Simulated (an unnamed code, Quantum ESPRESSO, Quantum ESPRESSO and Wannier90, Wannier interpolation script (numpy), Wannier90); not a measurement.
**Berry curvature and Hall response of CoO**

Wanted: a Wannier model of CoO with spin–orbit coupling, checked against the run, and its Hall response.

Main program and level: Quantum ESPRESSO and Wannier90; PBE, plane waves, spinors with spin–orbit coupling; Wannier interpolation.

### Step 1. The starting structure

It takes space group I4/mmm (No. 139, tetragonal). Conventional cell: a = 3.016 Å, b = 3.016 Å, c = 4.214 Å, α = 90.00°, β = 90.00°, γ = 90.00°. Nearest to Co lie 6 O at 2.11 to 2.13 Å. O has 6 Co at 2.11 to 2.13 Å nearest. Farther neighbours and most contacts between anions are not listed.

The cell is taken from the Crystallography Open Database. 

### Step 2. The state with spin–orbit coupling

Anomalous and spin Hall currents need spin–orbit coupling here, so the states are spinors from the start. The run fixes the density and the energy scale for the windows of the Wannier step. With the coupling on, the direction of the moments lowers the symmetry and decides which components may be finite.

Starting order: parallel moments, majority spin along (0.00, 0.00, 1.00).

Contents of scf.in:

```
&control
  calculation = 'scf', prefix = 'w', outdir = './tmp', pseudo_dir = './pseudo'
/
&system
  ibrav = 0, nat = 2, ntyp = 2
  ecutwfc = 82
  occupations = 'smearing', smearing = 'mv', degauss = 0.009996
  nbnd = 31
  noncolin = .true., lspinorb = .true.
  starting_magnetization(1) = 0.265, angle1(1) = 0.0000, angle2(1) = 0.0000
/
&electrons
  conv_thr = 1e-09, mixing_beta = 0.1, mixing_mode = 'plain', electron_maxstep = 100
/
CELL_PARAMETERS angstrom
 -1.50800000 1.50800000 2.10724754
 1.50800000 -1.50800000 2.10724754
 1.50800000 1.50800000 -2.10724754
ATOMIC_SPECIES
 Co 1.0 Co.upf
 O 1.0 O.upf
ATOMIC_POSITIONS crystal
 Co 0.00000000 0.00000000 0.00000000
 O 0.50000000 0.50000000 0.00000000
K_POINTS automatic
 10 10 10 0 0 0
```

Run with:

```bash
$ OMP_NUM_THREADS=1 mpirun -n 2 pw.x -nk 2 -in scf.in > scf.out
```

Output:

```text
[excerpt: banner, timings and solver notes left out]
Program PWSCF v.7.5 starts
     bravais-lattice index     =            0
     lattice parameter (alat)  =       5.6656  a.u.
     unit-cell volume          =     129.3525 (a.u.)^3
     number of atoms/cell      =            2
     number of atomic types    =            2
     number of electrons       =        23.00
     number of Kohn-Sham states=           31
     kinetic-energy cutoff     =      82.0000  Ry
     charge density cutoff     =     328.0000  Ry
     scf convergence threshold =      1.0E-09
     mixing beta               =       0.1000
     number of iterations used =            8  plain     mixing
     Exchange-correlation= PBE
                           (   1   4   3   4   0   0   0)
     Noncollinear calculation with spin-orbit
     celldm(1)=   5.665593  celldm(2)=   0.000000  celldm(3)=   0.000000
     celldm(4)=   0.000000  celldm(5)=   0.000000  celldm(6)=   0.000000
     crystal axes: (cart. coord. in units of alat)
               a(1) = (  -0.502985   0.502985   0.702860 )
               a(2) = (   0.502985  -0.502985   0.702860 )
               a(3) = (   0.502985   0.502985  -0.702860 )
     reciprocal axes: (cart. coord. in units 2 pi/alat)
               b(1) = (  0.000000  0.994066  0.711379 )
               b(2) = (  0.994066  0.000000  0.711379 )
               b(3) = (  0.994066  0.994066  0.000000 )
     PseudoPot. # 1 for Co read from file:
     ./pseudo/Co.upf
     Pseudo is Norm-conserving + core correction, Zval = 17.0
     Generated using ONCVPSP code by D. R. Hamann
     PseudoPot. # 2 for O  read from file:
     ./pseudo/O.upf
     Pseudo is Norm-conserving + core correction, Zval =  6.0
     Generated using ONCVPSP code by D. R. Hamann
     atomic species   valence    mass     pseudopotential
     Co               17.00     1.00000     Co( 1.00)
     O                 6.00     1.00000     O ( 1.00)
     16 Sym. Ops., with inversion, found
   Cartesian axes
     site n.     atom                  positions (alat units)
         1        Co     tau(   1) = (   0.0000000   0.0000000   0.0000000  )
         2        O      tau(   2) = (   0.0000000   0.0000000   0.7028603  )
     number of k points=   102  Marzari-Vanderbilt smearing, width (Ry)=  0.0100
     Number of k-points >= 100: set verbosity='high' to print them.
     Dense  grid:    13051 G-vectors     FFT dimensions: (  36,  36,  36)
     Estimated max dynamical RAM per process >     121.53 MB
[... cut ...]
     estimated scf accuracy    <          3.1E-09 Ry
     total magnetization       =    -0.00     0.00     2.98 Bohr mag/cell
     absolute magnetization    =     3.00 Bohr mag/cell
     iteration # 22     ecut=    82.00 Ry     beta= 0.10
 ==============================================================================
     atom number    1 relative position :    0.0000   0.0000   0.0000
     charge :    14.569674  (integrated on a sphere of radius 0.290)
     magnetization :          0.000000   -0.000000    2.520388
     magnetization/charge:    0.000000   -0.000000    0.172989
     polar coord.: r, theta, phi [deg] :     2.520388    0.000000  360.000000
 ==============================================================================
 ==============================================================================
     atom number    2 relative position :    0.0000   0.0000   0.7029
     charge :     5.729450  (integrated on a sphere of radius 0.290)
     magnetization :         -0.000000   -0.000000    0.346508
     magnetization/charge:   -0.000000   -0.000000    0.060478
     polar coord.: r, theta, phi [deg] :     0.346508    0.000000  360.000000
 ==============================================================================
     End of self-consistent calculation
     Number of k-points >= 100: set verbosity='high' to print the bands.
     the Fermi energy is    14.3479 ev
!    total energy              =    -339.02179322 Ry
     estimated scf accuracy    <          2.8E-10 Ry
     smearing contrib. (-TS)   =      -0.00024374 Ry
     internal energy E=F+TS    =    -339.02154948 Ry
     The total energy is F=E-TS. E is the sum of the following terms:
     one-electron contribution =    -152.15211528 Ry
     hartree contribution      =      90.88965702 Ry
     xc contribution           =     -64.46665536 Ry
     ewald contribution        =    -213.29243586 Ry
     total magnetization       =     0.00     0.00     2.98 Bohr mag/cell
     absolute magnetization    =     3.00 Bohr mag/cell
     convergence has been achieved in  22 iterations
     XML data file, charge density, pseudopotentials, collected wavefunctions
     Called by init_run:
     Called by electrons:
     Called by c_bands:
     Called by *egterg:
     Called by h_psi:
                                        0.00s GPU  (    3582 calls)
     General routines
     Parallel routines
=------------------------------------------------------------------------------=
   JOB DONE.
=------------------------------------------------------------------------------=
=------------------------------------------------------------------------------=
   JOB DONE.
=------------------------------------------------------------------------------=
```

Run time: 3 min. Hardware: 2 MPI ranks of Arm Neoverse V2, shared host; 5.9 min of CPU time.

Numbers from this step:

```
Fermi energy           : 14.35 eV
magnetization          : 0, 0, 2.98 μB
absolute magnetization : 3 μB
```

Spin moment in the sphere by atom:

| atom | x (μB) | y (μB) | z (μB) | size |
| --- | --- | --- | --- | --- |
| Co1 | 0.00 | 0.00 | 2.52 | 2.52 |
| O2 | 0.00 | 0.00 | 0.35 | 0.35 |

The run ends ferromagnetic, in the typed pattern.

### Step 3. Reference path

A path that lies mostly off the mesh serves as the test of the interpolation.

Contents of bands.in:

```
&control
  calculation = 'bands', prefix = 'w', outdir = './tmp', pseudo_dir = './pseudo', verbosity = 'low'
/
&system
  ibrav = 0, nat = 2, ntyp = 2
  ecutwfc = 82
  occupations = 'smearing', smearing = 'mv', degauss = 0.009996
  nbnd = 31
  noncolin = .true., lspinorb = .true.
  starting_magnetization(1) = 0.265, angle1(1) = 0.0000, angle2(1) = 0.0000
/
&electrons
  conv_thr = 1e-09, mixing_beta = 0.1, mixing_mode = 'plain', electron_maxstep = 100, diago_full_acc = .true.
/
CELL_PARAMETERS angstrom
 -1.50800000 1.50800000 2.10724754
 1.50800000 -1.50800000 2.10724754
 1.50800000 1.50800000 -2.10724754
ATOMIC_SPECIES
 Co 1.0 Co.upf
 O 1.0 O.upf
ATOMIC_POSITIONS crystal
 Co 0.00000000 0.00000000 0.00000000
 O 0.50000000 0.50000000 0.00000000
K_POINTS crystal_b
6
 0.00000000 0.00000000 0.00000000 10
 0.00000000 -0.00000000 0.50000000 10
 0.25000000 0.25000000 0.25000000 10
 -0.00000000 0.50000000 0.00000000 10
 0.00000000 0.00000000 0.00000000 10
 0.50000000 0.50000000 -0.50000000 10
```

Run with:

```bash
$ OMP_NUM_THREADS=1 mpirun -n 2 pw.x -nk 2 -in bands.in > bands.out
```

Output:

```text
[excerpt: banner, timings and solver notes left out]
[banner, memory and clock lines left out]
     bravais-lattice index     =            0
     lattice parameter (alat)  =       5.6656  a.u.
     unit-cell volume          =     129.3525 (a.u.)^3
     number of atoms/cell      =            2
     number of atomic types    =            2
     number of electrons       =        23.00
     number of Kohn-Sham states=           31
     kinetic-energy cutoff     =      82.0000  Ry
     charge density cutoff     =     328.0000  Ry
     Exchange-correlation= PBE
[...]
10.4550  11.2472  11.8285  12.0682  12.0690  12.1780  14.4669  14.5449
    14.8863  15.3382  20.2782  21.0381  24.2368  24.7200  25.9257
          k = 0.0000 0.0000 0.7114 (  1628 PWs)   bands (ev):
   -82.4399 -79.7971 -46.6100 -46.1966 -45.1716 -43.3281 -42.8542 -42.3874
    -4.6829  -4.0356   7.4264   7.8545   9.8348   9.8765  10.3137  10.4070
    10.4488  11.2561  11.7420  12.0396  12.0413  12.1505  14.4576  14.5358
    14.8989  15.3038  20.2301  20.9803  24.2147  24.6908  25.8792
     XML data file, pseudopotentials, collected wavefunctions
                                        0.00s GPU  (    1046 calls)
                                        0.00s GPU  (    1046 calls)
```

Elapsed: 27 s, on 2 MPI ranks; 54 s of CPU time.

### Step 4. States on the Wannier mesh

This interface needs every point of a uniform mesh, without symmetry, and many empty states for the outer window.

Contents of nscf.in:

```
&control
  calculation = 'nscf', prefix = 'w', outdir = './tmp', pseudo_dir = './pseudo', verbosity = 'low'
/
&system
  ibrav = 0, nat = 2, ntyp = 2
  ecutwfc = 82
  occupations = 'smearing', smearing = 'mv', degauss = 0.009996
  nbnd = 40
  noncolin = .true., lspinorb = .true.
  starting_magnetization(1) = 0.265, angle1(1) = 0.0000, angle2(1) = 0.0000
  nosym = .true., noinv = .true.
/
&electrons
  conv_thr = 1e-09, mixing_beta = 0.1, mixing_mode = 'plain', electron_maxstep = 100, diago_full_acc = .true.
/
CELL_PARAMETERS angstrom
 -1.50800000 1.50800000 2.10724754
 1.50800000 -1.50800000 2.10724754
 1.50800000 1.50800000 -2.10724754
ATOMIC_SPECIES
 Co 1.0 Co.upf
 O 1.0 O.upf
ATOMIC_POSITIONS crystal
 Co 0.00000000 0.00000000 0.00000000
 O 0.50000000 0.50000000 0.00000000
K_POINTS crystal
216
 0.0000000000 0.0000000000 0.0000000000 0.00462963
 0.0000000000 0.0000000000 0.1666666667 0.00462963
 0.0000000000 0.0000000000 0.3333333333 0.00462963
 ... (the rest of the uniform mesh)
```

Run with:

```bash
$ OMP_NUM_THREADS=1 mpirun -n 2 pw.x -nk 2 -in nscf.in > nscf.out
```

Output:

```text
[excerpt: banner, timings and solver notes left out]
[banner, memory and clock lines left out]
     bravais-lattice index     =            0
     lattice parameter (alat)  =       5.6656  a.u.
     unit-cell volume          =     129.3525 (a.u.)^3
     number of atoms/cell      =            2
     number of atomic types    =            2
     number of electrons       =        23.00
     number of Kohn-Sham states=           40
     kinetic-energy cutoff     =      82.0000  Ry
     charge density cutoff     =     328.0000  Ry
[...]
new r_m :   0.2899 (alat units)  1.6426 (a.u.) for type    2
     The potential is recalculated from file :
     ./tmp/w.save/charge-density
     Starting wfcs are   28 randomized atomic wfcs +   12 random wfcs
     Band Structure Calculation
     End of band structure calculation
     Number of k-points >= 100: set verbosity='high' to print the bands.
     the Fermi energy is    14.3501 ev
     (compare with:    14.3479 eV, computed in scf)
     XML data file, pseudopotentials, collected wavefunctions
                                        0.00s GPU  (    3253 calls)
                                        0.00s GPU  (    3253 calls)
```

Wall time 2.4 min (2 MPI ranks); 4.8 min of CPU time.

### Step 5. The interface to Wannier90

Overlaps between neighbouring points give spreads and the position operator; the spin matrices serve the spin current.

Contents of pw2wan.in:

```
&inputpp
  outdir = './tmp', prefix = 'w', seedname = 'w'
  write_mmn = .true., write_amn = .true., write_spn = .true., spn_formatted = .true.
/
```

Run with:

```bash
$ OMP_NUM_THREADS=1 mpirun -n 2 pw2wannier90.x -in pw2wan.in > pw2wannier90.out
```

Output:

```text
[excerpt: banner, timings and solver notes left out]
[banner, memory and clock lines left out]
     Reading nscf_save data
     ./tmp/w.save/
     IMPORTANT: XC functional enforced from input :
     Exchange-correlation= PBE
                           (   1   4   3   4   0   0   0)
     Any further DFT definition will be discarded
     Please, verify this is what you really want
     Reading collected, re-writing distributed wavefunctions
      Spin CASE ( non-collinear )
  Wannier mode is: standalone
  -----------------
  *** Reading nnkp
  -----------------
[...]
0.000000    0.000000    0.000000  2  1  1    1.000000
[... cut ...]
  *** Compute  A projections
  Number of local k points =      216
  AMN calculated
  ---------------
  *** Compute  M
  ---------------
  Number of local k points =      216
  MMN calculated
  ------------------
  *** Compute  Spin
  ------------------
  Number of local k points =      216
  SPIN calculated
  *** Orbital terms are not computed
  *** SHC terms are not computed
  ----------------
  *** Write bands
  ----------------
  *** Plot info is not printed
  *** Parity info is not printed
  ------------
  *** Stop pp
  ------------
     Internal routines:
     Internal routines:
```

Wall time 53 s (2 MPI ranks); 1.8 min of CPU time.

### Step 6. Subspace and localisation

Wannier90 first disentangles the subspace, then fixes the gauge.

Contents of w.win:

```
num_wann = 20
num_bands = 32
exclude_bands = 1-8
dis_win_max = 35.76
dis_froz_max = 15.74
dis_num_iter = 200
dis_conv_tol = 1e-7
dis_mix_ratio = 0.8
num_iter = 200
conv_tol = 1e-6
conv_window = 4
num_print_cycles = 50
guiding_centres = true
spinors = true
spn_formatted = true
write_u_matrices = true
begin projections
f=0.000000,0.000000,0.000000:s;d
f=0.500000,0.500000,0.000000:s;p
end projections
begin unit_cell_cart
ang
 -1.50800000 1.50800000 2.10724754
 1.50800000 -1.50800000 2.10724754
 1.50800000 1.50800000 -2.10724754
end unit_cell_cart
begin atoms_frac
Co 0.00000000 0.00000000 0.00000000
O 0.50000000 0.50000000 0.00000000
end atoms_frac
mp_grid = 6 6 6
begin kpoints
 0.0000000000 0.0000000000 0.0000000000
 0.0000000000 0.0000000000 0.1666666667
 0.0000000000 0.0000000000 0.3333333333
 ... (the rest of the uniform mesh)
end kpoints
```

Run with:

```bash
$ OMP_NUM_THREADS=1 mpirun -n 2 wannier90.x w > wannier90.out
```

Output:

```text
[excerpt: banners, tables of k-points and intermediate centres left out]
                                    SYSTEM
                                    ------
                              Lattice Vectors (Ang)
                    a_1    -1.508000   1.508000   2.107248
                    a_2     1.508000  -1.508000   2.107248
                    a_3     1.508000   1.508000  -2.107248
                   Unit Cell Volume:      19.16806  (Ang^3)
                        Reciprocal-Space Vectors (Ang^-1)
                    b_1     0.000000   2.083284   1.490851
                    b_2     2.083284   0.000000   1.490851
                    b_3     2.083284   2.083284  -0.000000
 *----------------------------------------------------------------------------*
 |   Site       Fractional Coordinate          Cartesian Coordinate (Ang)     |
 +----------------------------------------------------------------------------+
 | co   1   0.00000   0.00000   0.00000   |    0.00000   0.00000   0.00000    |
 | o    1   0.50000   0.50000  -0.00000   |    0.00000   0.00000   2.10725    |
 *----------------------------------------------------------------------------*
                                ------------
                                K-POINT GRID
                                ------------
             Grid size =  6 x  6 x  6      Total points =  216
 *---------------------------------- MAIN ------------------------------------*
 |  Number of Wannier Functions               :                20             |
 |  Number of Objective Wannier Functions     :                20             |
 |  Number of input Bloch states              :                32             |
[... cut ...]
             <<< Disentanglement convergence criteria satisfied >>>
        Final Omega_I    11.64509426 (Ang^2)
 +----------------------------------------------------------------------------+
 Writing checkpoint file w.chk... done
 *------------------------------- WANNIERISE ---------------------------------*
[... further iterations ...]
 +--------------------------------------------------------------------+<-- CONV
 Initial State
      0     0.147E+02     0.0000000000       14.6557936304       1.55  <-- CONV
      1    -0.765E+00     0.3138809901       13.8909400821       1.61  <-- CONV
             <<<     Delta < 1.000E-06  over  4 iterations     >>>
             <<< Wannierisation convergence criteria satisfied >>>
 Final State
  WF centre and spread    1  ( -0.000000,  0.000000, -0.000000 )     1.69080387
  WF centre and spread    2  ( -0.000000,  0.000000,  0.000000 )     1.74653460
  WF centre and spread    3  ( -0.000000, -0.000000, -0.000000 )     0.40913828
  WF centre and spread    4  ( -0.000000,  0.000000, -0.000000 )     0.44963202
  WF centre and spread    5  ( -0.000000, -0.000000, -0.000000 )     0.47150919
  WF centre and spread    6  (  0.000000, -0.000000, -0.000000 )     0.53673601
  WF centre and spread    7  (  0.000000,  0.000000,  0.000000 )     0.47150919
  WF centre and spread    8  (  0.000000,  0.000000, -0.000000 )     0.53673601
  WF centre and spread    9  (  0.000000,  0.000000, -0.000000 )     0.47495879
  WF centre and spread   10  ( -0.000000, -0.000000,  0.000000 )     0.53770826
  WF centre and spread   11  ( -0.000000,  0.000000,  0.000000 )     0.41097318
  WF centre and spread   12  (  0.000000,  0.000000,  0.000000 )     0.45360676
  WF centre and spread   13  (  0.000000,  0.000000,  2.107248 )     0.47146987
  WF centre and spread   14  ( -0.000000,  0.000000,  2.107248 )     0.47807186
  WF centre and spread   15  (  0.000000, -0.000000,  2.107248 )     0.74122377
  WF centre and spread   16  ( -0.000000, -0.000000,  2.107248 )     0.74588468
  WF centre and spread   17  ( -0.000000,  0.000000,  2.107248 )     0.74655779
  WF centre and spread   18  (  0.000000,  0.000000,  2.107248 )     0.75319305
  WF centre and spread   19  ( -0.000000, -0.000000,  2.107248 )     0.74655779
  WF centre and spread   20  (  0.000000,  0.000000,  2.107248 )     0.75319305
  Sum of centres and spreads ( -0.000000,  0.000000, 16.857980 )    13.62599803
         Spreads (Ang^2)       Omega I      =    11.645094261
        ================       Omega D      =     0.000003165
                               Omega OD     =     1.980900594
    Final Spread (Ang^2)       Omega Total  =    13.625998020
 Writing checkpoint file w.chk... done
 *---------------------------------------------------------------------------*
 |                               PLOTTING                                    |
 *---------------------------------------------------------------------------*
 *===========================================================================*
 *===========================================================================*
 All done: wannier90 exiting
```

Numbers from this step:

```
gauge-invariant spread : 11.65 Å²
diagonal spread        : 3.17e-6 Å²
off-diagonal spread    : 1.981 Å²
total spread           : 13.63 Å²
```

(Part 1 of 4 ends here.)

[Logs and program files are shortened in this print: banners, set-up blocks, solver, clock and traceback lines can be left out without a mark of their own.]

[Logs are printed without paths, hosts, clocks, repeated set-up lines and the standing remarks that a program may print on its own settings, such as how far it seeks lower states.]

[Hosts, paths, dates, database ids (printed as entryN), source tags and the programs' standing remarks are cut or masked in the printed files.]

[Where a cell is said to come from a database of computed structures, the database is the Materials Project.]

[Lattice constants of own cells that a recipe calls measured were typed without a cited source.]
